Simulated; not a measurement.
# Effective band structure of TiNb7Al24 (Ti on 12 % of the Nb sites, one arrangement), part 2 of 4

Wanted: the spectral function A(k,E) of TiNb7Al24 (Ti on 12 % of the Nb sites, one arrangement) along the parent's path.

DFT, PBE, plane-wave PAW, default files, scalar-relativistic (the session's first sound run).

So far: Starting point; Relaxing the atoms.

The structure was built from a prototype and need not be the compound's stable phase.

## 3. Unfolding onto the small cell

The supercell folds the bands of 8 small cells together. Projecting each state on the small cell's wave vectors undoes that and gives the initial-state part of what angle-resolved photoemission maps, without matrix elements.

input.yaml reads:

```yaml
crystal:
  lattice:
    - [7.6649936151, 0.0, 0.0]
    - [0.0, 7.6649936151, 0.0]
    - [0.0, 0.0, 8.5819553176]
  atoms:
    - { symbol: Ti, position: [0.0, 0.0, 0.0] }
    - { symbol: Nb, position: [0.5, 0.0, 0.0] }
    - { symbol: Nb, position: [0.0, 0.5, 0.0] }
    - { symbol: Nb, position: [0.2500646462, 0.2500646462, 0.5] }
    - { symbol: Nb, position: [0.5, 0.5, 0.0] }
    - { symbol: Nb, position: [0.7499353538, 0.2500646462, 0.5] }
    - { symbol: Nb, position: [0.2500646462, 0.7499353538, 0.5] }
    - { symbol: Nb, position: [0.7499353538, 0.7499353538, 0.5] }
    - { symbol: Al, position: [0.249415931, 0.0, 0.2489986686] }
    - { symbol: Al, position: [0.750584069, 0.0, 0.2489986686] }
    - { symbol: Al, position: [0.250050867, 0.5, 0.2495377967] }
    - { symbol: Al, position: [0.5, 0.250050867, 0.7504622033] }
    - { symbol: Al, position: [0.749949133, 0.5, 0.2495377967] }
    - { symbol: Al, position: [0.0, 0.249415931, 0.7510013314] }
    - { symbol: Al, position: [0.5, 0.749949133, 0.7504622033] }
    - { symbol: Al, position: [0.0, 0.750584069, 0.7510013314] }
    - { symbol: Al, position: [0.0, 0.249415931, 0.2489986686] }
    - { symbol: Al, position: [0.5, 0.250050867, 0.2495377967] }
    - { symbol: Al, position: [0.0, 0.750584069, 0.2489986686] }
    - { symbol: Al, position: [0.250050867, 0.5, 0.7504622033] }
    - { symbol: Al, position: [0.5, 0.749949133, 0.2495377967] }
    - { symbol: Al, position: [0.749949133, 0.5, 0.7504622033] }
    - { symbol: Al, position: [0.249415931, 0.0, 0.7510013314] }
    - { symbol: Al, position: [0.750584069, 0.0, 0.7510013314] }
    - { symbol: Al, position: [0.0, 0.0, 0.5] }
    - { symbol: Al, position: [0.5, 0.0, 0.5] }
    - { symbol: Al, position: [0.0, 0.5, 0.5] }
    - { symbol: Al, position: [0.2483083789, 0.2483083789, 0.0] }
    - { symbol: Al, position: [0.5, 0.5, 0.5] }
    - { symbol: Al, position: [0.7516916211, 0.2483083789, 0.0] }
    - { symbol: Al, position: [0.2483083789, 0.7516916211, 0.0] }
    - { symbol: Al, position: [0.7516916211, 0.7516916211, 0.0] }
kpoints:
  mp_grid: { grid: [4, 4, 4] }
scf:
  occupations: { method: fermi_dirac, width: 0.05 }
  n_extra_bands: 32
hamiltonian:
  xc: pbe
  pseudopotentials: { kind: paw }
output:
  forces: true
  stress: true
  efg: { contact_densities: true }
  dos:
    projected:
      site_lists:
        Ti: [0]
        Nb: [1, 2, 3, 4, 5, 6, 7]
        Al: [8, 9, 10, 11, 12, 13, 14, 15, 16, 17, 18, 19, 20, 21, 22, 23, 24, 25, 26, 27, 28, 29, 30, 31]
    de: 0.05
    e_range: [-30, 12]
    method: { smearing: { sigma: 0.1, scheme: gaussian } }
  eigenstates:
    kpoints:
      - [0.0, 0.0, 0.0]
      - [0.08333333, 0.08333333, 0.0]
      - [0.16666667, 0.16666667, 0.0]
      - [0.25, 0.25, 0.0]
      - [0.33333333, 0.33333333, 0.0]
      - [0.41666667, 0.41666667, 0.0]
      # [... 32 more points ...]
      - [-0.33286, 0.0, 0.0]
      - [-0.199432, 0.0, 0.0]
    e_range: [-9.0, 4.0]
    unfold: { supercell_matrix: [[0, 2, 2], [2, 0, 2], [1, 1, 0]] }
```

On the command line:

```console
$ dft run input.yaml --threads 8 --pin off --max-ram 12288MiB --backend cpu --events-out ev --progress --plain --runs-dir out
```

Numbers of over 12 decimals in the logs are rounded to 6 here.

The program printed:

```text
[...]
Nb: output.efg is read without spin–orbit coupling, which moves field gradients at and beside such atoms by some per cent and up to a factor of two; PAW files take it under magnetization.noncollinear and magnetization.spin_orbit
[...]
Crystal: 32 atoms, lattice volume = 504.208 Å³
Basis set: ecut = 420 eV, 9785 PW (Γ), exchange–correlation on 108×108×120 points (8 copies of the dense FFT grid, shifted against one another)
Bands: 120, of which v1, the nominal top of the filled ones, is band 88 counted from 1 (87 counted from 0)
Symmetry: 16 space group operations
[...]
k-points: 18 of 64
[...]
SCF iter   1: F=—  HF=-47279.108489 eV  |F-HF|=—  |Δ(HF+E_count)|=         —  Δρ=3.45e-3  dr2=1.51e-1  ethr=1.77e-3  ⟨swp⟩=6.8  Hψ=9891  notcnv=0  defer=33
[...]
SCF iter   7: F=-47279.099698 eV  HF=-47279.099698 eV  |F-HF|=5.24e-9  |Δ(HF+E_count)|=   2.15e-8  Δρ=5.44e-7  dr2=5.81e-9  ethr=5.71e-11  ⟨swp⟩=9.9  Hψ=8853  notcnv=0
SCF 1 converged in 7 iterations: F = -47279.099698 eV  dr2 = 5.81e-9
[...]
NSCF: frozen V_eff on 40 k-points
SCF converged after 7 iterations
Free energy (F): -47279.099698 eV
[...]
Internal energy: -47279.041199 eV  (E = F + TS)
E sigma→0 (E₀):  -47279.070449 eV
Entropy (-TS):   -0.058499 eV (-1.828 meV/atom)
Fermi energy:    11.128355 eV
[...]
--- Forces (eV/Å), atoms counted from 1 ---
  atom   1  Ti     0.00000000    -0.00000000    -0.00000000
  atom   2  Nb    -0.00000000    -0.00000000    -0.00000000
  atom   3  Nb    -0.00000000     0.00000000    -0.00000000
  atom   4  Nb     0.00229632     0.00229632    -0.00000000
  atom   5  Nb    -0.00000000    -0.00000000    -0.00000000
  atom   6  Nb    -0.00229632     0.00229632     0.00000000
  atom   7  Nb     0.00229632    -0.00229632    -0.00000000
  atom   8  Nb    -0.00229632    -0.00229632     0.00000000
  atom   9  Al    -0.00207084     0.00000000     0.00138476
  atom  10  Al     0.00207084     0.00000000     0.00138476
  atom  11  Al     0.00236893    -0.00000000    -0.00298171
  atom  12  Al     0.00000000     0.00236893     0.00298171
  atom  13  Al    -0.00236893     0.00000000    -0.00298171
  atom  14  Al     0.00000000    -0.00207084    -0.00138476
  atom  15  Al     0.00000000    -0.00236893     0.00298171
  atom  16  Al     0.00000000     0.00207084    -0.00138476
  atom  17  Al    -0.00000000    -0.00207084     0.00138476
  atom  18  Al    -0.00000000     0.00236893    -0.00298171
  atom  19  Al    -0.00000000     0.00207084     0.00138476
  atom  20  Al     0.00236893     0.00000000     0.00298171
  atom  21  Al    -0.00000000    -0.00236893    -0.00298171
  atom  22  Al    -0.00236893    -0.00000000     0.00298171
  atom  23  Al    -0.00207084     0.00000000    -0.00138476
  atom  24  Al     0.00207084     0.00000000    -0.00138476
  atom  25  Al     0.00000000     0.00000000    -0.00000000
  atom  26  Al     0.00000000     0.00000000     0.00000000
  atom  27  Al     0.00000000     0.00000000    -0.00000000
  atom  28  Al     0.00228497     0.00228497    -0.00000000
  atom  29  Al     0.00000000    -0.00000000     0.00000000
  atom  30  Al    -0.00228497     0.00228497     0.00000000
  atom  31  Al     0.00228497    -0.00228497    -0.00000000
  atom  32  Al    -0.00228497    -0.00228497     0.00000000
  max |Σ_I F_I| component: 2.52e-17 eV/Å
--- Stress (GPa, compression-positive) ---
        1.898861      -0.000000      -0.000000
       -0.000000       1.898861       0.000000
       -0.000000       0.000000       2.293726
  P = ⅓ Tr σ = 2.0305 GPa (20.305 kbar)
--- PAW observables at the nuclei: V_zz in 10²¹ V/m², potentials from the cell's mean, atoms counted from 1 ---
  atom   1  Ti V_zz =    -3.466308   η = 0.0000   by run symmetry: allowed
            electrostatic potential = -2530.616307 V   contact ρ = 56780.901992 e/Å³
  atom   2  Nb V_zz =    -8.560445   η = 0.1615   by run symmetry: allowed
            electrostatic potential = -6137.788135 V   contact ρ = 540898.326201 e/Å³
  atom   3  Nb V_zz =    -8.560445   η = 0.1615   by run symmetry: allowed
            electrostatic potential = -6137.788135 V   contact ρ = 540898.326201 e/Å³
  atom   4  Nb V_zz =    -9.135567   η = 0.0196   by run symmetry: allowed
            electrostatic potential = -6137.756488 V   contact ρ = 540898.010611 e/Å³
  atom   5  Nb V_zz =    -9.446472   η = 0.0000   by run symmetry: allowed
            electrostatic potential = -6137.784675 V   contact ρ = 540897.966958 e/Å³
  atom   6  Nb V_zz =    -9.135567   η = 0.0196   by run symmetry: allowed
            electrostatic potential = -6137.756488 V   contact ρ = 540898.010611 e/Å³
  atom   7  Nb V_zz =    -9.135567   η = 0.0196   by run symmetry: allowed
            electrostatic potential = -6137.756488 V   contact ρ = 540898.010611 e/Å³
  atom   8  Nb V_zz =    -9.135567   η = 0.0196   by run symmetry: allowed
            electrostatic potential = -6137.756488 V   contact ρ = 540898.010611 e/Å³
  atom   9  Al V_zz =    -1.009040   η = 0.0083   by run symmetry: allowed
            electrostatic potential = -1233.648286 V   contact ρ = 10084.071790 e/Å³
  atom  10  Al V_zz =    -1.009040   η = 0.0083   by run symmetry: allowed
            electrostatic potential = -1233.648286 V   contact ρ = 10084.071790 e/Å³
  atom  11  Al V_zz =    -1.067645   η = 0.0194   by run symmetry: allowed
            electrostatic potential = -1233.634621 V   contact ρ = 10084.064303 e/Å³
  atom  12  Al V_zz =    -1.067645   η = 0.0194   by run symmetry: allowed
            electrostatic potential = -1233.634621 V   contact ρ = 10084.064303 e/Å³
  atom  13  Al V_zz =    -1.067645   η = 0.0194   by run symmetry: allowed
            electrostatic potential = -1233.634621 V   contact ρ = 10084.064303 e/Å³
  atom  14  Al V_zz =    -1.009040   η = 0.0083   by run symmetry: allowed
            electrostatic potential = -1233.648286 V   contact ρ = 10084.071790 e/Å³
  atom  15  Al V_zz =    -1.067645   η = 0.0194   by run symmetry: allowed
            electrostatic potential = -1233.634621 V   contact ρ = 10084.064303 e/Å³
  atom  16  Al V_zz =    -1.009040   η = 0.0083   by run symmetry: allowed
            electrostatic potential = -1233.648286 V   contact ρ = 10084.071790 e/Å³
  atom  17  Al V_zz =    -1.009040   η = 0.0083   by run symmetry: allowed
            electrostatic potential = -1233.648286 V   contact ρ = 10084.071790 e/Å³
  atom  18  Al V_zz =    -1.067645   η = 0.0194   by run symmetry: allowed
            electrostatic potential = -1233.634621 V   contact ρ = 10084.064303 e/Å³
  atom  19  Al V_zz =    -1.009040   η = 0.0083   by run symmetry: allowed
            electrostatic potential = -1233.648286 V   contact ρ = 10084.071790 e/Å³
  atom  20  Al V_zz =    -1.067645   η = 0.0194   by run symmetry: allowed
            electrostatic potential = -1233.634621 V   contact ρ = 10084.064303 e/Å³
  atom  21  Al V_zz =    -1.067645   η = 0.0194   by run symmetry: allowed
            electrostatic potential = -1233.634621 V   contact ρ = 10084.064303 e/Å³
  atom  22  Al V_zz =    -1.067645   η = 0.0194   by run symmetry: allowed
            electrostatic potential = -1233.634621 V   contact ρ = 10084.064303 e/Å³
  atom  23  Al V_zz =    -1.009040   η = 0.0083   by run symmetry: allowed
            electrostatic potential = -1233.648286 V   contact ρ = 10084.071790 e/Å³
  atom  24  Al V_zz =    -1.009040   η = 0.0083   by run symmetry: allowed
            electrostatic potential = -1233.648286 V   contact ρ = 10084.071790 e/Å³
  atom  25  Al V_zz =    +3.961297   η = 0.0000   by run symmetry: allowed
            electrostatic potential = -1233.541376 V   contact ρ = 10087.094794 e/Å³
  atom  26  Al V_zz =    +3.902348   η = 0.0221   by run symmetry: allowed
            electrostatic potential = -1233.575124 V   contact ρ = 10087.005664 e/Å³
  atom  27  Al V_zz =    +3.902348   η = 0.0221   by run symmetry: allowed
            electrostatic potential = -1233.575124 V   contact ρ = 10087.005664 e/Å³
  atom  28  Al V_zz =    +3.816352   η = 0.1083   by run symmetry: allowed
            electrostatic potential = -1233.636910 V   contact ρ = 10087.137280 e/Å³
  atom  29  Al V_zz =    +3.942771   η = 0.0000   by run symmetry: allowed
            electrostatic potential = -1233.572289 V   contact ρ = 10087.064712 e/Å³
  atom  30  Al V_zz =    +3.816352   η = 0.1083   by run symmetry: allowed
            electrostatic potential = -1233.636910 V   contact ρ = 10087.137280 e/Å³
  atom  31  Al V_zz =    +3.816352   η = 0.1083   by run symmetry: allowed
            electrostatic potential = -1233.636910 V   contact ρ = 10087.137280 e/Å³
  atom  32  Al V_zz =    +3.816352   η = 0.1083   by run symmetry: allowed
            electrostatic potential = -1233.636910 V   contact ρ = 10087.137280 e/Å³
--- Band table (eV; the first three rows and the last of 18) ---
  k-point 0: bands = [... 84 lower, 10.7674, 10.7674, 11.2455, 11.2455, 11.2904, 11.5742, 12.7381, 12.7381, ... 28 higher]
  k-point 1: bands = [... 84 lower, 10.9124, 10.9124, 11.3007, 11.5366, 11.5366, 11.5655, 12.5970, 12.6121, ... 28 higher]
  k-point 2: bands = [... 84 lower, 11.0521, 11.0521, 11.3114, 11.5635, 11.7764, 11.7819, 12.0601, 12.0601, ... 28 higher]
  k-point 17: bands = [... 84 lower, 10.0813, 10.2945, 10.2945, 10.4021, 12.5128, 12.5485, 12.5485, 12.5553, ... 28 higher]
```

Wall time 70 s (8 threads of Arm Neoverse N1, shared host); peak memory 3.7 GiB.

Reading the cycles: dr2 is the Hartree energy of the density residual (eV), the measure of convergence; HF is the Harris–Foulkes estimate of the energy, which meets the free energy F at convergence.

This step gave:

```yaml
pressure: 2.030 GPa
zero_of_energy: Fermi level
share_of_occupied_states_in_no_projected_shell: 0.0095 of the occupied states in the window
dos_at_the_fermi_level: 7.115 states/eV/cell
```

A(k,E), total over k along the path and E. Zero: Fermi level.

Values in eV⁻¹, 12 rows by 16 columns, each cell a mean:
```
1.38 1.40 1.76 1.76 1.66 0.39 0.64 1.53 1.57 1.47 1.35 1.32 0.75 0.54 0.11 1.05
2.45 1.83 1.46 1.31 1.86 2.07 1.66 1.13 1.70 0.94 1.13 2.50 1.82 0.21 0.22 1.17
0.45 0.11 0.15 0.42 0.12 0.68 0.94 0.85 0.25 0.62 0.79 0.64 1.74 2.00 1.81 1.00
0.67 0.27 0.13 0.10 0.08 0.11 0.16 0.67 1.01 0.93 0.80 0.51 0.69 1.70 1.88 1.05
0.81 1.52 1.04 0.88 0.46 0.80 1.00 0.99 1.14 1.61 1.77 0.76 1.99 2.01 1.77 2.00
2.51 1.57 1.74 1.88 2.23 2.05 1.78 1.35 0.88 0.86 1.35 2.85 1.16 0.28 0.28 0.52
1.43 2.41 1.74 0.58 0.50 0.17 0.71 1.23 0.91 0.77 1.03 0.86 0.40 0.80 0.54 0.06
0.17 0.17 1.27 1.95 1.01 1.11 1.03 0.74 0.91 0.80 0.82 0.44 0.15 0.04 0.39 0.08
0.03 0.04 0.08 0.61 1.71 1.79 0.88 0.07 0.07 0.42 0.17 0.04 0.39 0.03 0.09 0.61
0.02 0.02 0.03 0.16 0.91 0.95 1.24 0.57 0.17 0.51 0.02 0.02 0.41 0.12 0.05 0.62
0.01 0.01 0.03 0.64 0.11 0.08 0.25 1.34 1.61 0.11 0.01 0.01 0.09 0.49 0.71 1.31
0.01 0.01 0.43 0.24 0.02 0.02 0.03 0.06 0.19 0.51 0.01 0.01 0.01 0.85 1.15 0.37
```
Columns: k along the path (Å⁻¹) from 0 to 4.63 (not evenly spaced); rows upwards: E (eV) from -8.7 to 3.02.

Peaks of A(k,E) at the labelled points: for each region the eleven nearest the zero at most, each over 6 % of that point's highest, and the highest may be left out; weight and spread sum the levels within three half widths or 0.3 eV, so near peaks share levels. Peaks of the spectral function, the first 40 of 53 rows:

```csv
point,weight on,E (eV),A (1/eV),weight near the peak,rms spread of levels (eV)
Γ,total,-3.66,3.228,0.987,0.005
Γ,total,-2.74,3.698,1.931,0.137
Γ,total,-2.46,3.594,1.931,0.137
Γ,total,-2,5.053,1.961,0.074
Γ,total,0.16,2.606,0.987,0.117
Γ,total,0.44,1.032,0.969,0.117
Γ,total,1.68,6.735,2.017,0.017
Γ,total,2,4.134,2.006,0.145
Γ,total,2.28,3.594,1.983,0.142
X,total,-6.42,2.639,0.999,0.048
X,total,-5.06,5.321,1.995,0.053
X,total,-3.9,3.239,1.002,0.017
X,total,-2.66,5.021,1.977,0.054
X,total,-1.86,2.46,0.987,0.085
X,total,1.7,4.076,1.968,0.089
X,total,2.76,3.37,2.029,0.156
P,total,-6.32,2.448,0.997,0.057
P,total,-5.06,5.635,1.991,0.039
P,total,-4.56,3.379,0.987,0.01
P,total,-2.3,4.728,1.954,0.061
P,total,-1.48,2.157,1.017,0.112
P,total,-1.34,1.972,0.961,0.088
P,total,0.66,3.21,1.004,0.026
P,total,1.7,4.151,1.969,0.086
N,total,-4.22,3.06,0.988,0.019
N,total,-2.98,2.966,0.995,0.033
N,total,-2.04,2.507,0.752,0.025
N,total,-1.72,1.041,0.245,0.057
N,total,-1.1,2.831,0.949,0.048
N,total,-0.64,0.504,0.057,0.018
N,total,-0.24,2.022,0.971,0.088
N,total,-0.1,2.007,0.971,0.088
N,total,1.64,3.189,1.997,0.137
N,total,1.9,3.647,1.987,0.137
N,total,2.88,5.977,1.966,0.026
M,total,-8.56,3.238,0.998,0
M,total,-7.9,3.228,0.999,0.014
M,total,-3.04,3.051,0.951,0.013
M,total,-1.02,7.072,2.94,0.092
M,total,-0.36,1.311,0.231,0.001
```

The DOS has structure finer than the step of the table below, so its rows give means over 0.5 eV, whole bins alone (the curve runs from -12.1 to 2.73 eV). Peaks (eV: height): total -1.98: 28.3, 1.43: 31.5, 1.73: 35.8, 2.42: 17.9; Al 3p -3.58: 7.54, -1.98: 13.4, 1.43: 9.20, 1.82: 8.57; Nb 4d -1.77: 12.3, 1.43: 13.8, 1.73: 19.7; Al 3s -7.28: 3.23, -6.67: 3.51, -4.78: 4.65, 2.42: 3.62; Ti 3d -0.78: 1.89, -0.17: 1.64, 1.43: 2.99, 1.82: 4.35.

* holds the states left over by the projection beside any projected weight of its own, shared among the starred shells. Table of DOS by E, zero at the Fermi level; means over each step; 7 of 9 lines; values in states/eV/cell:

```csv
E (eV),total,Al 3p,Nb 4d,Al 3s,Ti 3d,Nb 5s,Nb 5p*
-11.0,0,0,0,0,0,0,0
-10.5,0.133,0.00671,6.4e-5,0.0726,0,0.0477,2.2e-4
-10.0,1.67,0.255,0.00263,0.837,1.4e-4,0.504,0.00624
-9.5,3.24,0.937,0.0190,1.44,1.0e-3,0.722,0.0237
-9.0,3.89,1.50,0.0559,1.60,0.00299,0.600,0.0443
-8.5,5.46,2.43,0.143,2.14,0.00765,0.572,0.0790
-8.0,5.11,2.45,0.252,1.89,0.0141,0.366,0.0822
-7.5,7.31,3.62,0.495,2.58,0.0269,0.394,0.123
-7.0,7.30,3.61,0.791,2.33,0.0437,0.356,0.112
-6.5,9.63,4.70,1.42,2.98,0.0855,0.237,0.149
-6.0,6.91,3.40,1.18,1.95,0.0676,0.189,0.0854
-5.5,8.63,4.26,1.60,2.19,0.100,0.331,0.0929
-5.0,8.66,3.69,1.60,2.75,0.0905,0.325,0.138
-4.5,13.0,6.05,2.93,3.12,0.174,0.449,0.174
-4.0,8.57,4.10,2.19,1.68,0.130,0.311,0.0997
-3.5,12.4,6.37,3.39,1.80,0.198,0.380,0.178
-3.0,13.3,6.25,3.98,2.24,0.219,0.278,0.223
-2.5,19.2,9.71,6.42,1.96,0.398,0.268,0.319
-2.0,25.9,12.4,10.6,1.67,0.580,0.198,0.410
-1.5,24.9,10.8,11.2,1.18,1.05,0.180,0.397
-1.0,20.6,7.58,10.3,0.815,1.33,0.139,0.382
-0.5,11.3,2.91,6.46,0.352,1.31,0.0455,0.219
0.0,7.09,1.19,4.46,0.0996,1.14,0.00755,0.171
0.5,5.64,1.75,2.86,0.242,0.447,0.0920,0.203
1.0,15.4,4.90,7.09,1.27,1.06,0.323,0.573
1.5,29.0,7.67,14.2,2.07,2.75,1.04,1.03
2.0,21.2,6.96,7.58,1.92,2.17,0.991,1.27
```

This run's widths, added to any smearing of the DOS itself: Gaussian 0.35 eV, Lorentzian 0.2 eV. Intensity against binding energy, zero at the Fermi level; values in % of the maximum within 13 eV:

```csv
binding energy (eV),21.2 eV,60 eV,1486.7 eV,9251.7 eV
-1.0,1.92,2.11,1.87,1.68
-0.5,4.41,4.87,4.12,3.24
0.0,30.7,34.5,27.1,17.6
0.5,61.0,67.0,55.4,39.3
1.0,90.5,93.2,85.8,66.5
1.5,98.8,99.6,97.0,80.5
2.0,90.8,91.0,93.5,87.8
2.5,60.0,66.9,67.2,81.3
3.0,40.6,48.7,50.7,78.3
3.5,33.0,42.2,42.8,72.4
4.0,23.7,32.3,33.6,65.2
4.5,26.7,39.8,42.2,91.6
5.0,18.1,30.0,32.8,80.2
5.5,15.8,27.1,28.1,67.5
6.0,13.1,23.8,24.6,60.1
6.5,14.0,28.4,29.4,76.3
7.0,9.34,22.5,23.4,69.9
7.5,6.55,20.4,21.3,71.7
8.0,4.11,15.3,16.3,60.2
8.5,3.08,14.6,16.5,68.4
9.0,2.00,10.9,13.3,61.2
9.5,1.40,8.32,11.3,57.6
10.0,0.829,4.61,7.00,37.6
10.5,0.336,1.24,1.78,8.81
11.0,0.209,0.501,0.605,2.33
11.5,-,0.352,0.402,1.36
12.0,-,0.276,0.306,0.955
```

Maxima picked by a test of local sharpness, so broad peaks and shoulders can be missing; peaks within 0.45 eV of a curve's cut are left out. Valence peaks, by row:

```csv
photon energy (eV),binding energy (eV),height (% of the maximum within 13 eV),main shell,its share (%)
21.2,6.5,14.07,Nb 4d,84.45
21.2,5.6,16.03,Nb 4d,87.92
21.2,4.6,27.17,Nb 4d,89.71
21.2,1.7,100,Nb 4d,95.25
60,6.55,28.66,Al 3s,36.1
60,5.6,27.62,Al 3p,34.44
60,4.65,41.16,Al 3p,30.74
60,1.65,100,Nb 4d,47.85
1487,8.4,16.75,Al 3s,71.51
1487,6.55,29.7,Al 3s,54.13
1487,5.6,28.58,Al 3s,44.93
1487,4.65,44.24,Nb 4d,48.75
1487,1.75,100,Nb 4d,85.13
9252,9.45,58.36,Al 3s,51.99
9252,8.5,68.63,Al 3s,64.41
9252,7.3,72.92,Al 3s,73.55
9252,6.6,78.45,Al 3s,76.86
9252,5.65,68.81,Al 3s,70.25
9252,4.7,100,Al 3s,69.79
9252,2.6,81.89,Al 3s,51.43
9252,1.9,89.14,Nb 4d,48.71
```

The intensity has structure finer than the step of the table below, so its rows give means over 0.5 eV, whole bins alone (the curve runs from -12.1 to 1.43 eV). Peaks (eV: height): Ti L-alpha -0.78: 99.9; Nb L-beta2 -1.57: 100.0; Al K-beta -1.98: 99.8; Al K-beta, E along x -1.98: 101; Al K-beta, E along y -1.98: 101.

Shapes are the site's partial DOS without matrix elements, which overweights lines from ligand s bands. Intensity against emission energy less the core level's binding energy, zero at the Fermi level; means over each step; values in % of the unpolarised maximum:

```csv
emission energy less the core level's binding energy (eV),Ti L-alpha,Nb L-beta2,Al K-beta,"Al K-beta, E along x","Al K-beta, E along y","Al K-beta, E along z","Al L2,3"
-11.5,0.101,1.92,0.890,0.894,0.894,0.882,0.0169
-11.0,0.116,2.22,1.20,1.21,1.21,1.19,0.0287
-10.5,0.137,2.62,2.00,2.02,2.02,1.96,2.23
-10.0,0.176,3.17,4.58,4.62,4.62,4.49,19.4
-9.5,0.268,3.96,9.40,9.58,9.58,9.03,33.0
-9.0,0.454,5.09,14.9,14.9,14.9,15.0,37.9
-8.5,0.811,6.69,21.1,21.6,21.6,20.1,49.7
-8.0,1.34,8.87,24.8,25.7,25.7,23.0,44.8
-7.5,2.27,11.8,31.2,33.3,33.3,27.1,59.6
-7.0,3.64,15.3,34.7,34.2,34.2,35.6,55.5
-6.5,5.73,18.9,38.4,37.1,37.1,41.0,68.4
-6.0,5.68,22.4,35.5,33.7,33.7,39.1,46.6
-5.5,7.03,26.3,37.5,34.4,34.4,43.8,50.4
-5.0,8.02,31.4,39.9,39.5,39.5,40.6,64.4
-4.5,11.8,37.3,48.7,47.4,47.4,51.2,71.8
-4.0,10.9,43.9,45.9,46.0,46.0,45.9,40.1
-3.5,14.9,53.0,55.9,56.0,56.0,55.7,43.1
-3.0,18.5,65.3,63.7,61.4,61.4,68.5,52.1
-2.5,28.5,80.4,82.8,82.3,82.3,83.9,45.3
-2.0,44.1,94.4,97.6,98.3,98.3,96.2,38.8
-1.5,70.3,99.2,89.7,89.0,89.0,91.1,27.7
-1.0,88.5,91.0,64.4,65.8,65.8,61.6,19.2
-0.5,87.6,72.8,33.1,37.5,37.5,24.3,8.38
0.0,49.4,50.6,14.8,17.4,17.4,9.10,1.96
0.5,6.71,31.6,5.35,5.87,5.87,4.20,0.0215
1.0,2.45,20.0,3.01,3.18,3.18,2.62,0.0130
```

(Part 2 of 4 ends here.)

[Logs are printed without paths, hosts, clocks, repeated set-up lines and the standing remarks that a program may print on its own settings, such as how far it seeks lower states.]

[Hosts, paths, dates, database ids (printed as entryN), source tags and the programs' standing remarks are cut or masked in the printed files.]

[Maps of the electrostatic potential energy from the program leave out the sawtooth potential of an applied field or a dipole correction, so their vacuum need not be flat; work functions include it.]
